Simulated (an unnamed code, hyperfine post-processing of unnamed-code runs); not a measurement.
# LiVP2O7: working out a paramagnetic 7Li shift

A spin-polarised calculation (DFT, PBEsol+U, plane-wave PAW, default files (PAW set soft_2), collinear spin, scalar-relativistic; the unnamed code) with all V moments parallel (S = 1 each) puts a spin density ρ↑ − ρ↓ of 0.007503 e/Å³, counted along the moments, at one Li nucleus (2 V through links of 91 to 97° (4)). Take g = 2, spin-only moments and Θ = 0 K (a pure Curie law); γ/2π of 7Li is 16.5483 MHz/T.

**Task.** Find the contact field, the hyperfine constant and the contact shift at 340 K and 380 K, supposing that the crystal is a paramagnet with these local moments at both.

1. A spin density ρ_s carries a moment density μB ρ_s, and the contact field is B_c = (2μ₀/3) μB ρ_s. For 1 e/Å³ that is 7.769 T, so B_c = 0.05829 T.

2. With H = A S·I summed over the ions, A = γB_c/(2πS) = 16.5483 × 0.05829 / 1 = 0.965 MHz.

3. In a field B0 the paramagnet reaches only a fraction of saturation, M/M_sat = g μB (S + 1) B0 / [3 k_B (T − Θ)]. At 340 K this is 2.6342e-03 per tesla, or 1.86 % at 7.05 T.

4. The shift is that fraction of B_c over B0, so B0 drops out: δ = 0.05829 × 2.6342e-03 × 10⁶ = 154 ppm at 340 K.

5. At 380 K it scales by (340 − Θ)/(380 − Θ) = 0.895, to 137 ppm.

6. The sign says that the spin at the nucleus is parallel to the V moments, as where half-filled orbitals delocalise onto the site. Over this level and the 2 others of the session's ladder with the same moment and an open gap (any hybrids aside), the field runs from 0.0562 to 0.0664 T. Orbital and pseudocontact parts are not included.

Measured cost: 27 s on 8 threads of Intel Xeon Platinum 8375C at 2.90GHz (Ice Lake), shared host (unnamed code, SCF and fields at the nuclei, PBEsol+U, spin-polarised, LiVP2O7, 22 atoms, k-mesh 5×3×4, cutoff 420 eV).

[Hosts, paths, dates, database ids (printed as entryN), source tags and the programs' standing remarks are cut or masked in the printed files.]
